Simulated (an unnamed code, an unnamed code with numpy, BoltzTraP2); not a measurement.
# MnI2: deformation potentials from strained cells, part 2 of 2

What does a small strain do to the gap and valleys of MnI2?

unnamed code; DFT PBEsol, scalar-relativistic, plane waves, PAW.

So far, gap on the ground-state mesh (eV): step 2 (run at the given cell) 1.05; step 5 (strained cell: uniform, -0.5 %) 0.990.

The database entry behind the starting cell has ideal inner coordinates that were not refined, so it need not match the best structure at ambient conditions.

## Step 8: Strained cell: along z, +0.5 %

A stretch along z gives the potentials and stresses for that axis.

The cell differs from the one that the last finished run ended in (a 4.139 → 4.160 Å, c 6.820 → 6.854 Å; other edges change by under 0.2 %).

Input file input.yaml:

```yaml
crystal:
  lattice:
    - [4.1600001849, 0.0, 0.0]
    - [-2.0800000925, 3.6026658399, 0.0]
    - [0.0, 0.0, 6.8541]
  atoms:
    - { symbol: Mn, position: [0.0, 0.0, 0.0], spin: 4.88 }
    - { symbol: I, position: [0.3333333333, 0.6666666667, 0.2342770338], spin: 0.11 }
    - { symbol: I, position: [0.6666666667, 0.3333333333, 0.7657229662], spin: 0.11 }
kpoints:
  mp_grid: { grid: [6, 6, 4] }
hamiltonian:
  xc: pbesol
scf:
  occupations: { method: gaussian, width: 0.01 }
  n_extra_bands: 7
output:
  forces: true
  stress: true
  eigenvalues: true
  populations: true
  eigenstates:
    kpoints:
      - [0.5, 0.5, 0.0]
      - [0.0, 0.5, 0.0]
      - [0.5, 0.0, 0.0]
      - [0.5, 0.5, 0.5]
      - [0.0, 0.5, 0.5]
      - [0.5, 0.0, 0.5]
      - [0.0, 0.0, 0.5]
      - [0.0, 0.0, 0.5]
  write_potential: true
  volumetric_format: npy
magnetization:
  spin_polarized: true
relax:
  adjacent_minimum: "off"
  f_tol: 0.002
  max_steps: 30
```

On the command line:

```sh
dft run input.yaml --threads 2 --pin off --max-ram 5120MiB --backend cpu --events-out ev --progress --plain --runs-dir out
```

Numbers of over 12 decimals in the logs are rounded to 6 here.

What it wrote:

```text
[...]
Crystal: 3 atoms, lattice volume = 102.723 Å³
Basis set: ecut = 420 eV, 1973 PW (Γ), exchange–correlation on 60×60×96 points (8 copies of the dense FFT grid, shifted against one another)
Bands: 32, of which v1, the nominal top of the filled ones, is band 25 counted from 1 (24 counted from 0)
[...]
atoms:
    - { symbol: Mn, position: [0, 0, 0.0] }
    - { symbol: I, position: [0.333333, 0.666667, 0.233234] }
    - { symbol: I, position: [0.666667, 0.333333, 0.766766] }
--- Löwdin populations: 3 sites ---
  site symbol       q [e]    m [muB]
     0     Mn     14.0387     4.5951
     1      I     17.3803     0.1817
     2      I     17.3803     0.1817
  spilling = 0.004094 (of n_electrons = 49.000000)
[key lines of the parts left out:]
SCF converged after 4 iterations
Magnetization: 5.0000 μB (27.0000 up, 22.0000 down)
Free energy (F): -18734.333060 eV
Fermi energy:    6.953108 eV
P = ⅓ Tr σ = -0.9035 GPa (-9.035 kbar)
```

It took 6.2 s on 2 threads of AMD EPYC 9R45, shared host; peak memory 0.54 GiB.

From the run's Fermi level; bands 1 to 49 are filled; both spin channels merged, filled and empty levels each in order. Levels at the listed points:

| k1 | k2 | k3 | band 47 (eV) | band 48 (eV) | band 49 (eV) | band 50 (eV) | band 51 (eV) | band 52 (eV) |
| --- | --- | --- | --- | --- | --- | --- | --- | --- |
| 0.5 | 0.5 | 0 | -2.438 | -1.045 | -0.6355 | 0.52 | 1.152 | 1.157 |
| 0 | 0.5 | 0 | -2.438 | -1.045 | -0.6355 | 0.52 | 1.152 | 1.157 |
| 0.5 | 0 | 0 | -2.438 | -1.045 | -0.6355 | 0.52 | 1.152 | 1.157 |
| 0.5 | 0.5 | 0.5 | -2.408 | -0.8886 | -0.8421 | 0.5259 | 1.152 | 1.165 |
| 0 | 0.5 | 0.5 | -2.408 | -0.8886 | -0.8421 | 0.5259 | 1.152 | 1.165 |
| 0.5 | 0 | 0.5 | -2.408 | -0.8886 | -0.8421 | 0.5259 | 1.152 | 1.165 |
| 0 | 0 | 0.5 | -1.533 | -0.5199 | -0.5199 | 0.7787 | 0.7787 | 0.9602 |
| 0 | 0 | 0.5 | -1.533 | -0.5199 | -0.5199 | 0.7787 | 0.7787 | 0.9602 |

## Step 9: Strained cell: along z, -0.5 %

The opposite sign, so that central differences cancel the even orders.

The cell differs from the one that the last finished run ended in (c 6.854 → 6.786 Å).

Edit input.yaml of step 8 so:

```diff
@@ -4,3 +4,3 @@
     - [-2.0800000925, 3.6026658399, 0.0]
-    - [0.0, 0.0, 6.8541]
+    - [0.0, 0.0, 6.7859]
   atoms:
```

What it wrote:

```text
[...]
Crystal: 3 atoms, lattice volume = 101.701 Å³
Basis set: ecut = 420 eV, 1973 PW (Γ), exchange–correlation on 60×60×96 points (8 copies of the dense FFT grid, shifted against one another)
Bands: 32, of which v1, the nominal top of the filled ones, is band 25 counted from 1 (24 counted from 0)
[...]
atoms:
    - { symbol: Mn, position: [0, 0, 0] }
    - { symbol: I, position: [0.333333, 0.666667, 0.235357] }
    - { symbol: I, position: [0.666667, 0.333333, 0.764643] }
--- Löwdin populations: 3 sites ---
  site symbol       q [e]    m [muB]
     0     Mn     14.0394     4.5944
     1      I     17.3798     0.1819
     2      I     17.3798     0.1819
  spilling = 0.004101 (of n_electrons = 49.000000)
[key lines of the parts left out:]
SCF converged after 4 iterations
Magnetization: 5.0000 μB (27.0000 up, 22.0000 down)
Free energy (F): -18734.333191 eV
Fermi energy:    7.074904 eV
P = ⅓ Tr σ = -0.8599 GPa (-8.599 kbar)
```

Elapsed: 6.2 s, on 2 threads; peak memory 0.54 GiB; 12 s of CPU time.

From the run's Fermi level; bands 1 to 49 are filled; both spin channels merged, filled and empty levels each in order. Levels at the listed points:

| k1 | k2 | k3 | band 47 (eV) | band 48 (eV) | band 49 (eV) | band 50 (eV) | band 51 (eV) | band 52 (eV) |
| --- | --- | --- | --- | --- | --- | --- | --- | --- |
| 0.5 | 0.5 | 0 | -2.435 | -1.058 | -0.625 | 0.5157 | 1.149 | 1.156 |
| 0 | 0.5 | 0 | -2.435 | -1.058 | -0.625 | 0.5157 | 1.149 | 1.156 |
| 0.5 | 0 | 0 | -2.435 | -1.058 | -0.625 | 0.5157 | 1.149 | 1.156 |
| 0.5 | 0.5 | 0.5 | -2.383 | -0.8857 | -0.8553 | 0.5254 | 1.15 | 1.163 |
| 0 | 0.5 | 0.5 | -2.383 | -0.8857 | -0.8553 | 0.5254 | 1.15 | 1.163 |
| 0.5 | 0 | 0.5 | -2.383 | -0.8857 | -0.8553 | 0.5254 | 1.15 | 1.163 |
| 0 | 0 | 0.5 | -1.544 | -0.5157 | -0.5157 | 0.7763 | 0.7763 | 0.9589 |
| 0 | 0 | 0.5 | -1.544 | -0.5157 | -0.5157 | 0.7763 | 0.7763 | 0.9589 |

## Step 10: Deformation potentials

Levels of different cells share no zero. Differences between bands need none; single edges are taken against the potential at the nuclei.

This step: DFT PBEsol, scalar-relativistic, plane waves, PAW (unnamed code with numpy post-processing).

This step gave:

* modulus for uniform scaling (Voigt): 13.7 GPa
* conduction volume potential: 0.681 eV, from the electrostatic potential at the nuclei
* valence volume potential: -2.314 eV, from the electrostatic potential at the nuclei
* longitudinal constants: 40.4, 40.4, 9.2 GPa, along x, y and z of the run's Cartesian frame, ions relaxed
* effective acoustic potentials: 0.68, 2.53 eV, electrons and holes, as the scattering model takes them: the volume part, with a shear part where a uniaxial potential or b and d were obtained; below cubic symmetry the r.m.s. over the strain directions that were run, each counted once
* bulk modulus: 7.8 GPa
* volume deformation potential of the gap: 2.996 eV, dE_gap/dlnV
* pressure coefficient of the gap: -209.9 meV/GPa

Central differences at +-0.005; hydro per unit volume strain; mean over a degenerate set; potential at the nuclei: smooth potential under a Gaussian of 0.2 Å, mean over atoms; neither reference gives absolute potentials. Deformation, by row:

| strain | band | point | kx (Å⁻¹) | ky (Å⁻¹) | kz (Å⁻¹) | dE/d(strain), from the electrostatic potential at the nuclei (eV) | the same from the deepest semicore band (eV) | lowest branch less the mean (eV) | highest branch less the mean (eV) |
| --- | --- | --- | --- | --- | --- | --- | --- | --- | --- |
| hydro | conduction | M | -0.755 | 0.436 | 0 | 0.681 | - | - | - |
| hydro | conduction | L | -0.755 | 0.436 | -0.461 | 0.715 | - | - | - |
| hydro | conduction | A | 0 | 0 | -0.461 | -0.301 | - | 0 | 0 |
| hydro | valence | A | 0 | 0 | -0.461 | -2.314 | - | 0 | 0 |
| xx | conduction | M | -0.755 | 0.436 | 0 | 0.868 | - | - | - |
| xx | conduction | M | 0 | -0.872 | 0 | 1.104 | - | - | - |
| xx | conduction | L | -0.755 | 0.436 | -0.461 | 0.9 | - | - | - |
| xx | conduction | L | 0 | -0.872 | -0.461 | 1.764 | - | - | - |
| xx | conduction | A | 0 | 0 | -0.461 | -0.437 | - | -1.061 | 1.061 |
| xx | valence | A | 0 | 0 | -0.461 | -3.121 | - | -1.591 | 1.591 |
| zz | conduction | M | -0.755 | 0.436 | 0 | 0.141 | - | - | - |
| zz | conduction | L | -0.755 | 0.436 | -0.461 | -0.241 | - | - | - |
| zz | conduction | A | 0 | 0 | -0.461 | -0.042 | - | 0 | 0 |
| zz | valence | A | 0 | 0 | -0.461 | -0.707 | - | 0 | 0 |

One per cent more volume, by uniform scaling, moves the gap of 1.04 eV by +30 meV.

## Step 11: Results

```
modulus for uniform scaling (Voigt)     : 13.7 GPa
conduction volume potential             : 0.681 eV, from the electrostatic potential at the nuclei
valence volume potential                : -2.314 eV, from the electrostatic potential at the nuclei
longitudinal constants                  : 40.4, 40.4, 9.2 GPa, along x, y and z of the run's Cartesian frame, ions relaxed
effective acoustic potentials           : 0.68, 2.53 eV, electrons and holes, as the scattering model takes them: the volume part, with a shear part where a uniaxial potential or b and d were obtained; below cubic symmetry the r.m.s. over the strain directions that were run, each counted once
bulk modulus                            : 7.8 GPa
volume deformation potential of the gap : 2.996 eV, dE_gap/dlnV
pressure coefficient of the gap         : -209.9 meV/GPa
```

The gap changes by 3.00 eV per unit of uniform volume strain, and by -210 meV per GPa of hydrostatic pressure. Uniform shrinking of the cell narrows the gap. Pressure strains the axes unevenly, the soft one most, so the pressure coefficient follows from the strain along each axis and is not the volume potential over the bulk modulus. Differences between bands need no reference. Shifts of a single edge depend on the reference, and the one used here is not absolute. Spin–orbit coupling is left out, which can shift and split bands of the heavier elements. The cell carries a net moment that comes from the starting order; the ground state may order otherwise, with other bands. If the crystal is layered, the relaxed spacing and all that follows from it lack the dispersion forces that bind the layers. Below cubic symmetry pressure strains the axes unequally, so the pressure coefficient is built from the potentials along the axes and differs from −a/B. With a net moment the two band edges can belong to opposite spins, so this gap need not be an optical one.

[Launcher and loader lines and one remark on files are left out of these logs.]

[Logs are printed without paths, hosts, clocks, repeated set-up lines and the standing remarks that a program may print on its own settings, such as how far it seeks lower states.]

[Hosts, paths, dates, database ids (printed as entryN), source tags and the programs' standing remarks are cut or masked in the printed files.]
